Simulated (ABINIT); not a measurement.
An input for ABINIT 10.8.3 (SnS2 (Berndtite-2T)):

```
acell 3*1.0 Angstrom
rprim 
  3.639000000016 -0.000000000004 0.000000000000
  -1.819500000005 3.151466444388 0.000000000000
  0.000000000000 0.000000000000 5.868000000000
ntypat 2
znucl 50 16
natom 3
typat 1 2 2
xred 
  0.000000000000 0.000000000000 0.000000000000
  0.333333333333 0.666666666667 0.250000000000
  0.666666666667 0.333333333333 0.750000000000
pp_dirpath "pseudos"
pseudos "Sn.upf, S.upf"
ecut 38
ngkpt 9 9 4
nshiftk 1
shiftk 0.11 0.21 0.31
kptopt 3
chksymbreak 0
istwfk *1
occopt 1
irdwfk 1
optdriver 99
bs_calctype 1
mbpt_sciss 1.005 eV
bs_loband 13
nband 21
bs_exchange_term 1
bs_coulomb_term 21
bs_coupling 0
bs_algorithm 2
bs_freq_mesh 0 9 0.05 eV
zcut 0.15 eV
ecuteps 3
ecutwfn 19
inclvkb 2
mdf_epsinf 7.7
irdden 1
bs_haydock_niter 300
bs_haydock_tol -0.02 0
indata_prefix "in"
outdata_prefix "out"
tmpdata_prefix "tmp"
```

The database entry behind the starting cell differs from later determinations by our own check (c about 0.5 % short), so it need not match the best structure at ambient conditions.

```sh
OMP_NUM_THREADS=1 mpirun -n 8 abinit run.abi > log
```

**Question.** Estimate wall time and host memory on 8 MPI ranks of AMD EPYC 7B13 (Zen 3), shared host.

It took 4.8 min; on shared hardware allow 2.4 min to 9.6 min. Peak host memory was 5.6 GiB.

The kernel grows as the square of the matrix size, and full diagonalisation as its cube.

[Paths, hosts, dates, memory and timing lines, banners, echoed tables and standing remarks are left out of the program output.]

[Logs are printed without paths, hosts, clocks, repeated set-up lines and the standing remarks that a program may print on its own settings, such as how far it seeks lower states.]

[Runs of the session that timed out or met a known fault of the program may be left out.]

[Hosts, paths, dates, database ids (printed as entryN), source tags and the programs' standing remarks are cut or masked in the printed files.]

[G0W0 gaps are taken among the corrected bands and points alone; a level outside them can change the order at an edge.]

[Where the unnamed code stands beside ABINIT at settings called matched, ABINIT's density can come from a denser mesh and the files from another edition; pairs whose starting gaps differed by over 0.03 eV were left out, so agreement reads better than it is.]
